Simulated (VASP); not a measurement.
# Equilibrium volume and bulk modulus of cubic boron nitride from four HSE06 energies, with a test at a withheld volume

Cubic boron nitride, the zinc-blende form of BN, is an abrasive and cutting-tool material. Anyone planning to compress it needs its equilibrium volume and bulk modulus. Hybrid-functional energies are costly, so it matters how much can be drawn from only four of them. A parabola in $V^{-2/3}$ gives both quantities. It can also be asked for the energy at a fifth, smaller volume kept out of the fit, and compared there with a parabola in $V$.

| quantity | symbol | value | unit | origin |
| --- | --- | --- | --- | --- |
| volume an atom of the pivot row | $V_p$ | 5.9052 | Å³ | computed [1] |
| energy an atom there, from the lowest row | $E_p$ | 0.32 | meV | computed [1] |
| withheld volume an atom | $V^*$ | 5.5509 | Å³ | from the cell |

[1] Computed: VASP 6.6.1, plane waves and PAW, HSE06 hybrid functional.

Constants: 160.22 GPa per eV/Å³.

Volumes and energies are per atom, and energies are counted from the lowest fitted row.

## Student's solution (contains a mistake)

I measure compression from the pivot row by $x=100[(V_p/V)^{2/3}-1]$ and write $E=E_p+x(a+bx)$. Then $Y=(E-E_p)/x=a+bx$ is a straight line. In the table, $u=x-\bar x$ and $w=Y-\bar Y$.

Fitted rows beside the pivot; u = x less its mean, w = Y less its mean; the sums of the last two columns are S_xx and S_xy (computed: VASP 6.6.1, plane waves and PAW, HSE06 hybrid functional):

| V (Å³ an atom) | E (meV) | x | Y (meV) | u | w | u² | u·w |
| --- | --- | --- | --- | --- | --- | --- | --- |
| 5.7280 | 0.00 | 2.052 | −0.156 | 3.2887 | 5.3540 | 10.816 | 17.608 |
| 6.0824 | 13.32 | −1.952 | −6.660 | −0.7153 | −1.1500 | 0.512 | 0.823 |
| 6.2595 | 37.33 | −3.810 | −9.714 | −2.5733 | −4.2040 | 6.622 | 10.818 |
| sum |  | −3.710 | −16.530 |  |  | 17.950 | 29.249 |
| mean |  | −1.2367 | −5.5100 |  |  |  |  |

The slope and intercept are

$$b=\frac{S_{xy}}{S_{xx}}=\frac{29.249}{17.950}=1.629\ \text{meV}$$

$$a=\bar Y-b\bar x=-5.5100-1.629\times(-1.2367)=-3.4954\ \text{meV}$$

The minimum lies at

$$x_0=-\frac{a}{2b}=\frac{3.4954}{2\times1.629}=1.07$$

$$V_0=V_p\left(1+\frac{x_0}{100}\right)^{-3/2}=5.9052\times1.0107^{-1.5}=5.8117\ \text{Å}^3$$

Since $x$ is the volume strain in per cent, $|dx/dV|=100/V_0$, and

$$B_0=\frac{2b\times100^2}{V_0}=\frac{2\times1.629\times10^{-3}\times100^2}{5.8117}\times160.22=898\ \text{GPa}$$

## Tutor's comments: strain in $V^{-2/3}$ is not volume strain

The fit and $V_0$ are right. The last step is wrong, because $x$ changes by only two thirds of the volume strain. The table shows this: between the pivot and the row at 5.7280 Å³ the volume changes by 3 %, while $x$ changes by about 2. The modulus contains the square of this factor, so the student's value is more than twice too large. It would also make cubic BN far stiffer than diamond, which should have raised suspicion.

## From finite strain to the parabola

The starting point is the static energy expanded in the Eulerian strain

$$f=\tfrac12\left[(V_0/V)^{2/3}-1\right],\qquad \frac{df}{dV}=-\frac{1+2f}{3V}$$

About the minimum, $E=E_0+Cf^2(1+cf)+\dots$. With $P=-dE/dV$ and $B=-V\,dP/dV$, the modulus at the minimum is

$$B_0=V_0\frac{d^2E}{dV^2}=V_0\,\frac{2C}{9V_0^2}\quad\Rightarrow\quad C=\tfrac92B_0V_0$$

Using $V_0/V=(1+2f)^{3/2}$, the pressure is

$$P=3B_0(1+2f)^{5/2}\left(f+\tfrac32cf^2\right)=3B_0\left[f+\left(5+\tfrac32c\right)f^2+\dots\right]$$

and the modulus is

$$B=\frac{1+2f}{3}\frac{dP}{df}=B_0\left[1+(12+3c)f+\dots\right]$$

Dividing $dB/df$ by $dP/df$ at $f=0$ gives $B'=4+c$. The second-order Birch–Murnaghan law drops the cubic term, which fixes $B'=4$. This is the main approximation.

The student's variable obeys

$$1+\frac{x}{100}=(1+2f)\left(\frac{V_p}{V_0}\right)^{2/3}$$

It is linear in $f$, so a parabola in one is a parabola in the other. The form $E_p+x(a+bx)$ makes the curve pass exactly through the pivot.

For the line, $\sum(Y-a-bx)^2$ is made least. Its derivative with respect to $a$ vanishes when $a=\bar Y-b\bar x$. What remains is $\sum(w-bu)^2$, whose derivative vanishes when $b=\sum uw/\sum u^2=S_{xy}/S_{xx}$.

The minimum follows from $dE/dx=a+2bx=0$. There the term in $d^2x/dV^2$ drops out of the chain rule, leaving

$$\frac{d^2E}{dV^2}=2b\left(\frac{dx}{dV}\right)^2,\qquad \frac{dx}{dV}=-\frac{200}{3V_0}\left(1+\frac{x_0}{100}\right)$$

## The modulus and lattice constant reworked

With $b$ converted to eV,

$$B_0=\frac{2b}{V_0}\left[\frac{200}{3}\left(1+\frac{x_0}{100}\right)\right]^2$$

$$B_0=\frac{2\times1.629\times10^{-3}\times\left(\frac{200}{3}\times1.0107\right)^2}{5.8117}\times160.22=408\ \text{GPa}$$

The cubic cell holds eight atoms, so

$$a_0=(8V_0)^{1/3}=(8\times5.8117)^{1/3}=3.596\ \text{Å}$$

## Extrapolation to the withheld volume

The withheld volume lies at

$$x^*=100\left[\left(\frac{5.9052}{5.5509}\right)^{2/3}-1\right]=4.211$$

The parabola in $V^{-2/3}$ predicts

$$E^*=E_p+x^*(a+bx^*)=0.32+4.211\times(-3.4954+1.629\times4.211)=14.5\ \text{meV}$$

For the parabola in $V$, the same minimum and modulus are kept, so that only the form differs. Putting $a=-2bx_0$ into the fit gives a minimum energy of $E_p-bx_0^2$, hence

$$E_V^*=E_p-bx_0^2+\frac{B_0}{2V_0}(V^*-V_0)^2$$

Here $B_0=408/160.22\times10^3=2546$ meV/Å³, and

$$E_V^*=0.32-1.629\times1.07^2+\frac{2546}{2\times5.8117}\times(-0.2608)^2=13.4\ \text{meV}$$

This form has $P=-B_0(V-V_0)/V_0$ and $B=B_0V/V_0$, so $B'=-1$: it softens under compression.

The residuals $r_i$ of the straight line give a yardstick for the extrapolation.

Residuals of the line, Y less (intercept + slope × x) (arithmetic):

| x | Y | line | residual |
| --- | --- | --- | --- |
| 2.052 | −0.156 | −0.1527 | −0.0033 |
| −1.952 | −6.660 | −6.6752 | 0.0152 |
| −3.810 | −9.714 | −9.7019 | −0.0121 |

Three rows and two fitted constants leave one degree of freedom. The root of the summed squares over one is $s=0.020$ meV. If the rows scatter independently and equally, the variance of the mean is $s^2/n$ and that of the slope is $s^2/S_{xx}$. Adding the scatter of the new row itself gives

$$\sigma_{\rm pred}=s\sqrt{1+\frac1n+\frac{(x^*-\bar x)^2}{S_{xx}}}=0.020\sqrt{1+\frac13+\frac{5.448^2}{17.950}}=0.035\ \text{meV}$$

This refers to $Y$, not to $E$.

## Comparison with the full calculation and with experiment

| quantity | estimate | reference | unit | estimate less reference |
| --- | --- | --- | --- | --- |
| energy at the withheld volume, parabola in V^(−2/3) | 14.5 | 14.3 (a) | meV | +0.20 (+1.4 %) |
| the same, parabola in V | 13.4 | 14.3 (a) | meV | −0.90 (−6.3 %) |
| bulk modulus, against a third-order fit to all five energies | 408 | 404 (b) | GPa | +4.0 (+1.0 %) |
| lattice constant, against measurement (a at ambient conditions) | 3.596 | 3.615 (c) | Å | −0.019 (−0.5 %) |
| bulk modulus, against measurement (isothermal B0 from Vinet fit to measured P-V data, H2005 ruby scale) | 408 | 395 (d) | GPa | +13 (+3.3 %) |

(a) Full calculation of the withheld volume, by VASP 6.6.1, plane waves and PAW, HSE06 hybrid functional.

(b) Full calculation, as in [1].

(c) Measured: "Equation of state of cubic boron nitride at high pressures and temperatures" (2007, arXiv:cond-mat/0702656); 295 K; single-crystal x-ray diffraction; micron-sized single crystals selected from powder; stated uncertainty 0.0055 %.

(d) Measured: "Equation of state of cubic boron nitride at high pressures and temperatures" (2007, arXiv:cond-mat/0702656); 295 K; x-ray diffraction in diamond anvil cell; single crystals in helium or neon medium; equation-of-state fit parameter; depends on the ruby pressure scale, and the quoted uncertainty is the fit error only; stated uncertainty 0.51 %.

The parabola in $V^{-2/3}$ overshoots the computed energy by 0.20 meV; the parabola in $V$ falls short by 0.90 meV. The finite-strain form is clearly the better guide beyond the fitted rows.

Divided by $x^*$, the overshoot is about 0.05 meV in $Y$, between one and two standard errors. The calculations are deterministic, so this is a measure of misfit, not a probability.

The cause is a $B'$ somewhat below 4. A negative $c$ bends the line of $Y$ downwards at both ends. The residuals show that pattern, negative, positive, negative, and the withheld energy continues it. Three points alone could also be bent by numerical noise, but a third-order fit, which leaves $B'$ free, follows all five computed energies to about 0.001 meV, so noise is far too small to explain the overshoot. The third-order fit to all five energies lowers the modulus by only 4 GPa.

The measured crystal contains zero-point motion and thermal expansion, which the static calculation lacks. In so light and stiff a solid, zero-point motion enlarges the lattice constant by a few tenths of a per cent, which would explain much of the 0.5 % shortfall. It also softens the crystal by a few per cent, enough to cover the 9 GPa between the third-order fit and the measurement. The quoted error of the measured modulus covers the fit alone, not the ruby pressure scale, so that gap should not be read more finely.

## Where the parabola stops being safe

The neglected term grows as $f^3$, so the error rises quickly under stronger compression. Scaling the cell at fixed shape and fractional positions costs nothing here, because cubic symmetry fixes both. In layered hexagonal BN it would fail, since the weakly bound layers close up long before the bonds within them shorten.

## Use in a compression experiment

The four energies give an equilibrium volume of 5.8117 Å³ an atom and a bulk modulus of 408 GPa. In planning a diamond-anvil run, the modulus says that about 4 GPa is needed for each per cent of volume compression, as long as the compression is small. An error of 3 % in the modulus becomes 3 % in the pressure, which is harmless when choosing load steps but too much for calibrating a pressure gauge.

The computed volume should not serve as the zero of such a run. An error of 0.5 % in the lattice constant is about 1.5 % in volume, or a false pressure of roughly 6 GPa. The computed modulus should therefore be combined with the sample's own measured volume at ambient pressure.

Measured cost of this study's runs, whether or not they are used above (VASP, BN, 2 atoms, k-mesh 6×6×6, cutoff 570 eV), all on 8 MPI ranks of Intel Xeon 6975P-C (Granite Rapids), shared host:

| run | level | runs | wall time |
| --- | --- | --- | --- |
| SCF | PBE | 6 | 1 to 1.4 s each |
| energy of stored orbitals | Hartree-Fock on PBE | 5 | 4.4 to 5.8 s each |
| SCF | r2SCAN | 5 | 2.4 to 2.6 s each |
| SCF | HSE06 | 4 | 6.2 to 7.8 s each |

Each time is that of one step. Some steps read the files of earlier runs, which need not all be listed here.

[Starting structures of one or more of these runs were taken from the Crystallography Open Database.]
